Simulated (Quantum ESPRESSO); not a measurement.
# Monolayer HfNCl, strain +1 %: surface electronic structure, part 2 of 3

Aim: the bands that angle-resolved photoemission would see on monolayer HfNCl, strain +1 %, and the vacuum level. Spin–orbit coupling is left out of the bands unless a step names it.

Quantum ESPRESSO 7.5; DFT, PBEsol, plane waves, ultrasoft GBRV pseudopotentials, scalar-relativistic.

So far, gap on the k-mesh (eV): step 2 (relaxation) 2.36.

**3. Self-consistent run**

The self-consistent run comes first.

Contents of scf.in:

```
&control
  calculation = 'scf'
  prefix = 'pes'
  outdir = './tmp'
  pseudo_dir = './pp'
  tprnfor = .true.
/
&system
  ibrav = 0
  nat = 6
  ntyp = 3
  ecutwfc = 40.0
  ecutrho = 200.0
  occupations = 'smearing'
  nbnd = 32
  smearing = 'fd'
  degauss = 0.00147
/
&electrons
  conv_thr = 3.6e-08
  mixing_beta = 0.3
  electron_maxstep = 120
  mixing_mode = 'local-TF'
/
ATOMIC_SPECIES
Cl 35.4500 cl_pbesol_v1.4.uspp.F.UPF
Hf 178.4900 hf_pbesol_v1.uspp.F.UPF
N 14.0070 n_pbesol_v1.2.uspp.F.UPF
CELL_PARAMETERS angstrom
 3.600232790 0.000000000 0.000000000
 -1.800116400 3.117891610 0.000000000
 0.000000000 0.000000000 21.205205550
ATOMIC_POSITIONS crystal
Cl 0.333333330 0.666666670 0.643035580
Hf 0.666666670 0.333333330 0.559948020
N 0.000000000 0.000000000 0.540057080
N 0.666666670 0.333333330 0.459942920
Hf 0.000000000 0.000000000 0.440051980
Cl 0.333333330 0.666666670 0.356964420
K_POINTS automatic
12 12 1 0 0 0
```

Command:

```console
$ OMP_NUM_THREADS=1 mpirun -n 4 pw.x -nk 4 -in scf.in > scf.out
```

Log:

```text
[banner, memory and clock lines left out]
Program PWSCF v.7.5 starts

          URL

     Message from routine setup:
     using ibrav=0 with symmetry is DISCOURAGED, use correct ibrav instead

     G-vector sticks info

     bravais-lattice index     =            0
     lattice parameter (alat)  =       6.8035  a.u.
     unit-cell volume          =    1606.3149 (a.u.)^3
     number of atoms/cell      =            6
     number of atomic types    =            3
     number of electrons       =        48.00
     number of Kohn-Sham states=           32
     kinetic-energy cutoff     =      40.0000  Ry
     charge density cutoff     =     200.0000  Ry
     scf convergence threshold =      3.6E-08
     mixing beta               =       0.3000
     number of iterations used =            8  local-TF  mixing
     Exchange-correlation= SLA  PW   PSX  PSC
                           (   1   4  10   8   0   0   0)

     celldm(1)=   6.803454  celldm(2)=   0.000000  celldm(3)=   0.000000
     celldm(4)=   0.000000  celldm(5)=   0.000000  celldm(6)=   0.000000

     crystal axes: (cart. coord. in units of alat)
               a(1) = (   1.000000   0.000000   0.000000 )
               a(2) = (  -0.500000   0.866025   0.000000 )
               a(3) = (   0.000000   0.000000   5.889954 )

     reciprocal axes: (cart. coord. in units 2 pi/alat)
               b(1) = (  1.000000  0.577351 -0.000000 )
               b(2) = (  0.000000  1.154701  0.000000 )
               b(3) = (  0.000000 -0.000000  0.169781 )

     PseudoPot. # 1 for Cl read from file:
     ./pp/cl_pbesol_v1.4.uspp.F.UPF
     Pseudo is Ultrasoft + core correction, Zval =  7.0
     Generated by new atomic code, or converted to UPF format
     Using radial grid of  909 points,  6 beta functions with:
                l(1) =   0
                l(2) =   0
                l(3) =   1
                l(4) =   1
                l(5) =   2
                l(6) =   2
     Q(r) pseudized with  8 coefficients,  rinner =    1.300   1.300   1.300
                                                       1.300   1.300

     PseudoPot. # 2 for Hf read from file:
     ./pp/hf_pbesol_v1.uspp.F.UPF
     Pseudo is Ultrasoft + core correction, Zval = 12.0
     Generated by new atomic code, or converted to UPF format
     Using radial grid of  921 points,  8 beta functions with:
                l(1) =   0
                l(2) =   0
                l(3) =   0
                l(4) =   1
                l(5) =   1
                l(6) =   2
                l(7) =   2
                l(8) =   3
     Q(r) pseudized with  6 coefficients,  rinner =    1.200   1.200   1.200
                                                       1.200   1.200   1.200
                                                       1.200

     PseudoPot. # 3 for N  read from file:
     ./pp/n_pbesol_v1.2.uspp.F.UPF
     Pseudo is Ultrasoft + core correction, Zval =  5.0
     Generated by new atomic code, or converted to UPF format
     Using radial grid of  729 points,  4 beta functions with:
                l(1) =   0
                l(2) =   0
                l(3) =   1
                l(4) =   1
     Q(r) pseudized with  8 coefficients,  rinner =    0.900   0.900   0.900

     atomic species   valence    mass     pseudopotential
     Cl                7.00    35.45000     Cl( 1.00)
     Hf               12.00   178.49000     Hf( 1.00)
     N                 5.00    14.00700     N ( 1.00)

     12 Sym. Ops., with inversion, found ( 6 have fractional translation)

   Cartesian axes

     site n.     atom                  positions (alat units)
         1        Cl     tau(   1) = (  -0.0000000   0.5773500   3.7874500  )
         2        Hf     tau(   2) = (   0.5000000   0.2886750   3.2980681  )
         3        N      tau(   3) = (   0.0000000   0.0000000   3.1809114  )
         4        N      tau(   4) = (   0.5000000   0.2886750   2.7090426  )
         5        Hf     tau(   5) = (   0.0000000   0.0000000   2.5918859  )
         6        Cl     tau(   6) = (  -0.0000000   0.5773500   2.1025040  )

     number of k points=    19  Fermi-Dirac smearing, width (Ry)=  0.0015
                       cart. coord. in units 2pi/alat
        k(    1) = (   0.0000000   0.0000000   0.0000000), wk =   0.0138889
        k(    2) = (   0.0000000   0.0962251   0.0000000), wk =   0.0833333
        k(    3) = (   0.0000000   0.1924502   0.0000000), wk =   0.0833333
        k(    4) = (   0.0000000   0.2886753   0.0000000), wk =   0.0833333
        k(    5) = (   0.0000000   0.3849004   0.0000000), wk =   0.0833333
        k(    6) = (   0.0000000   0.4811254   0.0000000), wk =   0.0833333
        k(    7) = (   0.0000000  -0.5773505   0.0000000), wk =   0.0416667
        k(    8) = (   0.0833333   0.1443376   0.0000000), wk =   0.0833333
        k(    9) = (   0.0833333   0.2405627   0.0000000), wk =   0.1666667
        k(   10) = (   0.0833333   0.3367878   0.0000000), wk =   0.1666667
        k(   11) = (   0.0833333   0.4330129   0.0000000), wk =   0.1666667
        k(   12) = (   0.0833333   0.5292380   0.0000000), wk =   0.1666667
        k(   13) = (   0.1666667   0.2886753   0.0000000), wk =   0.0833333
        k(   14) = (   0.1666667   0.3849004   0.0000000), wk =   0.1666667
        k(   15) = (   0.1666667   0.4811254   0.0000000), wk =   0.1666667
        k(   16) = (   0.1666667   0.5773505   0.0000000), wk =   0.0833333
        k(   17) = (   0.2500000   0.4330129   0.0000000), wk =   0.0833333
        k(   18) = (   0.2500000   0.5292380   0.0000000), wk =   0.1666667
        k(   19) = (   0.3333333   0.5773505   0.0000000), wk =   0.0277778

     Dense  grid:    76813 G-vectors     FFT dimensions: (  36,  36, 192)

     Smooth grid:    54995 G-vectors     FFT dimensions: (  27,  27, 162)

     Check: negative core charge=   -0.000016

     Initial potential from superposition of free atoms

     starting charge      44.0000, renormalised to      48.0000

     negative rho (up, down):  2.737E-01 0.000E+00
     Starting wfcs are   42 randomized atomic wfcs

     per-process dynamical memory:    91.2 Mb

     Self-consistent Calculation

     iteration #  1     ecut=    40.00 Ry     beta= 0.30
     Davidson diagonalization with overlap
     ethr =  1.00E-02,  avg # of iterations =  2.3

     negative rho (up, down):  2.545E-01 0.000E+00

     total energy              =    -425.49214871 Ry
     estimated scf accuracy    <      10.42731393 Ry

     iteration #  2     ecut=    40.00 Ry     beta= 0.30
     Davidson diagonalization with overlap
     ethr =  1.00E-02,  avg # of iterations =  1.0

[...]
iteration #  9     ecut=    40.00 Ry     beta= 0.30
     Davidson diagonalization with overlap
     ethr =  3.29E-05,  avg # of iterations =  5.2

     negative rho (up, down):  2.592E-01 0.000E+00

     total energy              =    -424.52117172 Ry
     estimated scf accuracy    <       0.00808426 Ry

     iteration # 10     ecut=    40.00 Ry     beta= 0.30
     Davidson diagonalization with overlap
     ethr =  1.68E-05,  avg # of iterations =  1.7

     negative rho (up, down):  2.896E-01 0.000E+00

     total energy              =    -424.51737478 Ry
     estimated scf accuracy    <       0.00745842 Ry

     iteration # 11     ecut=    40.00 Ry     beta= 0.30
     Davidson diagonalization with overlap
     ethr =  1.55E-05,  avg # of iterations =  5.9

     negative rho (up, down):  2.865E-01 0.000E+00

     total energy              =    -424.51770851 Ry
     estimated scf accuracy    <       0.00371777 Ry

     iteration # 12     ecut=    40.00 Ry     beta= 0.30
     Davidson diagonalization with overlap
     ethr =  7.75E-06,  avg # of iterations =  5.4

     negative rho (up, down):  2.679E-01 0.000E+00

     total energy              =    -424.51802809 Ry
     estimated scf accuracy    <       0.00206563 Ry

     iteration # 13     ecut=    40.00 Ry     beta= 0.30
     Davidson diagonalization with overlap
     ethr =  4.30E-06,  avg # of iterations =  4.6

     negative rho (up, down):  2.658E-01 0.000E+00

     total energy              =    -424.51799126 Ry
     estimated scf accuracy    <       0.00042762 Ry

     iteration # 14     ecut=    40.00 Ry     beta= 0.30
     Davidson diagonalization with overlap
     ethr =  8.91E-07,  avg # of iterations =  3.5

     negative rho (up, down):  2.614E-01 0.000E+00

     total energy              =    -424.51809705 Ry
     estimated scf accuracy    <       0.00010422 Ry

     iteration # 15     ecut=    40.00 Ry     beta= 0.30
     Davidson diagonalization with overlap
     ethr =  2.17E-07,  avg # of iterations =  3.7

     negative rho (up, down):  2.616E-01 0.000E+00

     total energy              =    -424.51811294 Ry
     estimated scf accuracy    <       0.00001095 Ry

     iteration # 16     ecut=    40.00 Ry     beta= 0.30
     Davidson diagonalization with overlap
     ethr =  2.28E-08,  avg # of iterations =  2.0

     negative rho (up, down):  2.616E-01 0.000E+00

     total energy              =    -424.51811320 Ry
     estimated scf accuracy    <       0.00000244 Ry

     iteration # 17     ecut=    40.00 Ry     beta= 0.30
     Davidson diagonalization with overlap
     ethr =  5.07E-09,  avg # of iterations =  2.3

     negative rho (up, down):  2.614E-01 0.000E+00

     total energy              =    -424.51811378 Ry
     estimated scf accuracy    <       0.00000052 Ry

     iteration # 18     ecut=    40.00 Ry     beta= 0.30
     Davidson diagonalization with overlap
     ethr =  1.08E-09,  avg # of iterations =  3.2

     negative rho (up, down):  2.614E-01 0.000E+00

     total energy              =    -424.51811379 Ry
     estimated scf accuracy    <       0.00000049 Ry

     iteration # 19     ecut=    40.00 Ry     beta= 0.30
     Davidson diagonalization with overlap
     ethr =  1.02E-09,  avg # of iterations =  2.2

     negative rho (up, down):  2.615E-01 0.000E+00

     End of self-consistent calculation

          k = 0.0000 0.0000 0.0000 (  6813 PWs)   bands (ev):

   -61.1071 -61.0842 -30.0795 -29.7596 -29.7596 -29.7100 -29.6846 -29.6846
   -15.3483 -15.0796 -13.4767 -12.7601  -4.2119  -4.2119  -4.2110  -3.7524
    -3.6060  -3.6060  -2.4274  -1.6277  -1.6277  -1.5615  -1.5615  -0.3273
     3.1705   3.1705   3.5047   4.4298   4.4298   4.7481   4.8776   5.4130

          k = 0.0000 0.0962 0.0000 (  6820 PWs)   bands (ev):

   -61.1061 -61.0839 -30.0755 -29.7921 -29.7651 -29.7021 -29.6979 -29.6875
   -15.2868 -15.0412 -13.4545 -12.7349  -4.4589  -4.2341  -4.1533  -3.7274
    -3.5078  -3.4720  -2.3107  -1.9315  -1.7552  -1.7195  -1.5414  -0.3173
     3.2325   3.2476   3.5913   4.4958   4.6350   4.9195   5.1046   5.5262

          k = 0.0000 0.1925 0.0000 (  6826 PWs)   bands (ev):

   -61.1036 -61.0834 -30.0668 -29.8587 -29.7800 -29.7421 -29.6955 -29.6918
   -15.1226 -14.9390 -13.3859 -12.6663  -4.7335  -4.3224  -3.9883  -3.8812
    -3.2848  -3.2423  -2.5588  -2.1762  -1.9864  -1.8708  -1.5665  -0.4175
     3.3720   3.3857   3.9244   4.6675   5.1402   5.4042   5.5222   5.8739

          k = 0.0000 0.2887 0.0000 (  6860 PWs)   bands (ev):

   -61.0999 -61.0828 -30.0620 -29.9376 -29.7999 -29.7867 -29.7069 -29.6962
   -14.9118 -14.8054 -13.2662 -12.5749  -4.9443  -4.3879  -4.0050  -3.7532
    -3.5760  -3.0296  -2.9101  -2.2354  -2.1135  -1.7766  -1.5518  -0.6146
     3.5660   3.5741   4.3141   4.8821   5.6201   5.8301   5.9407   6.3187

          k = 0.0000 0.3849 0.0000 (  6884 PWs)   bands (ev):

[...]
k = 0.0000 0.4811 0.0000 (  6878 PWs)   bands (ev):

[...]
k = 0.0000-0.5774 0.0000 (  6890 PWs)   bands (ev):

[...]
k = 0.0833 0.1443 0.0000 (  6817 PWs)   bands (ev):

[...]
k = 0.0833 0.2406 0.0000 (  6838 PWs)   bands (ev):

[...]
k = 0.0833 0.3368 0.0000 (  6866 PWs)   bands (ev):

[...]
k = 0.0833 0.4330 0.0000 (  6882 PWs)   bands (ev):

[...]
k = 0.0833 0.5292 0.0000 (  6887 PWs)   bands (ev):

[...]
k = 0.1667 0.2887 0.0000 (  6855 PWs)   bands (ev):

[...]
k = 0.1667 0.3849 0.0000 (  6868 PWs)   bands (ev):

[...]
k = 0.1667 0.4811 0.0000 (  6872 PWs)   bands (ev):

[...]
k = 0.1667 0.5774 0.0000 (  6889 PWs)   bands (ev):

[...]
k = 0.2500 0.4330 0.0000 (  6861 PWs)   bands (ev):

[...]
k = 0.2500 0.5292 0.0000 (  6862 PWs)   bands (ev):

   -61.0883 -61.0843 -30.0652 -30.0520 -29.9270 -29.8081 -29.7622 -29.7346
   -14.5148 -14.5131 -12.6738 -12.4585  -5.0842  -4.4939  -4.1404  -3.9280
    -3.5512  -3.4473  -3.3469  -2.5397  -2.1254  -1.8235  -1.2474  -0.4128
     2.1980   3.5702   5.1183   5.1936   5.4794   5.8786   6.3438   6.6957

          k = 0.3333 0.5774 0.0000 (  6885 PWs)   bands (ev):

   -61.0860 -61.0860 -30.0528 -30.0528 -29.9475 -29.8195 -29.7488 -29.7488
   -14.4985 -14.4960 -12.5388 -12.5388  -4.7877  -4.7877  -4.0220  -3.8857
    -3.8857  -3.3466  -3.2673  -2.4532  -2.4531  -1.5311  -1.5311  -0.3165
     2.0400   3.4115   5.2300   5.2300   5.5952   5.9749   6.5468   6.5469

     the Fermi energy is     0.5846 ev

!    total energy              =    -424.51811388 Ry
     estimated scf accuracy    <          4.3E-09 Ry
     smearing contrib. (-TS)   =       0.00000000 Ry
     internal energy E=F+TS    =    -424.51811388 Ry

     The total energy is F=E-TS. E is the sum of the following terms:
     one-electron contribution =   -2276.42894032 Ry
     hartree contribution      =    1142.97241027 Ry
     xc contribution           =    -180.20422939 Ry
     ewald contribution        =     889.14264556 Ry

     convergence has been achieved in  19 iterations

     negative rho (up, down):  2.615E-01 0.000E+00

     Forces acting on atoms (cartesian axes, Ry/au):

     atom    1 type  1   force =     0.00000000    0.00000000    0.00258907
     atom    2 type  2   force =     0.00000000    0.00000000    0.00178538
     atom    3 type  3   force =     0.00000000    0.00000000   -0.00000793
     atom    4 type  3   force =     0.00000000    0.00000000    0.00000793
     atom    5 type  2   force =     0.00000000   -0.00000000   -0.00178538
     atom    6 type  1   force =     0.00000000   -0.00000000   -0.00258907

     Total force =     0.004448     Total SCF correction =     0.000164

     XML data file, charge density, pseudopotentials, collected wavefunctions

                                        0.00s GPU  (     452 calls)
```

Elapsed: 63 s, on 4 MPI ranks of Intel Xeon at 2.70GHz, shared host; 4.2 min of CPU time.

Numbers from this step:

```
free energy  : -5775.8632 eV
Fermi energy : 0.5846 eV
```

**4. Planar potential and vacuum level**

pp.x writes the bare plus Hartree potential and average.x takes its planar mean, whose flat part in the vacuum is the vacuum level.

Contents of pp.in:

```
&inputpp
  prefix = 'pes'
  outdir = './tmp'
  filplot = 'v.dat'
  plot_num = 11
/
```

Contents of average.in:

```
1
v.dat
1.0
400
3
3.779
```

Command:

```console
$ OMP_NUM_THREADS=1 pp.x -in pp.in > pp.out
$ OMP_NUM_THREADS=1 average.x < average.in > average.out
```

Log:

```text
[banner, memory and clock lines left out]
Program POST-PROC v.7.5 starts

          URL

     ./tmp/pes.save/

     IMPORTANT: XC functional enforced from input :
     Exchange-correlation= PBESOL
                           (   1   4  10   8   0   0   0)
     Any further DFT definition will be discarded
     Please, verify this is what you really want

     G-vector sticks info

     Check: negative core charge=   -0.000016

     negative rho (up, down):  2.615E-01 0.000E+00

     Calling punch_plot, plot_num =  11
     Writing data to file  v.dat
     Message from routine chdens:
     namelist plot not found or invalid, exiting
```

Run time: 4.8 s. Hardware: 1 MPI rank.

This step gave:

```yaml
ionisation_potential_upper_face: 6.731 eV
upper_vacuum_level_less_the_lowest_empty_level_kohn_sham_affinity: 4.375 eV
ionisation_potential_lower_face: 6.731 eV
```

From the valence-band maximum. The planar mean, electrostatic potential by z:

z (Å), planar mean, electrostatic potential (eV) and a bar from the least value:
```
      0.0        6.7 ##############################
      0.5        6.7 ##############################
      1.0        6.7 ##############################
      1.5        6.7 ##############################
      2.0        6.7 ##############################
      2.5        6.7 ##############################
      3.0        6.7 ##############################
      3.5        6.7 ##############################
      4.0        6.7 ##############################
      4.5        6.7 ##############################
      5.0        6.7 ##############################
      5.5        6.7 ##############################
      6.0        6.5 ##############################
      6.5        5.7 ############################
      7.0        0.9 ####################
      7.5       -9.9 ##
      8.0       -4.4 ############
      8.5       -1.9 ################
      9.0       -4.5 ###########
      9.5       -9.1 ####
     10.0       -7.8 ######
     10.5        0.9 ####################
     11.0       -3.0 ##############
     11.5      -11.4 
     12.0       -5.2 ##########
     12.5       -3.2 ##############
     13.0       -1.7 ################
     13.5       -9.7 ###
     14.0       -4.0 ############
     14.5        4.6 ##########################
     15.0        6.3 #############################
     15.5        6.7 ##############################
     16.0        6.7 ##############################
     16.5        6.7 ##############################
     17.0        6.7 ##############################
     17.5        6.7 ##############################
     18.0        6.7 ##############################
     18.5        6.7 ##############################
     19.0        6.7 ##############################
     19.5        6.7 ##############################
     20.0        6.7 ##############################
     20.5        6.7 ##############################
     21.0        6.7 ##############################
```

[end of part 2 of 3]

[Logs are printed without paths, hosts, clocks, repeated set-up lines and the standing remarks that a program may print on its own settings, such as how far it seeks lower states.]

[Hosts, paths, dates, database ids (printed as entryN), source tags and the programs' standing remarks are cut or masked in the printed files.]

[Maps of the electrostatic potential energy from the unnamed code leave out the sawtooth potential of an applied field or a dipole correction, so their vacuum need not be flat; work functions include it.]
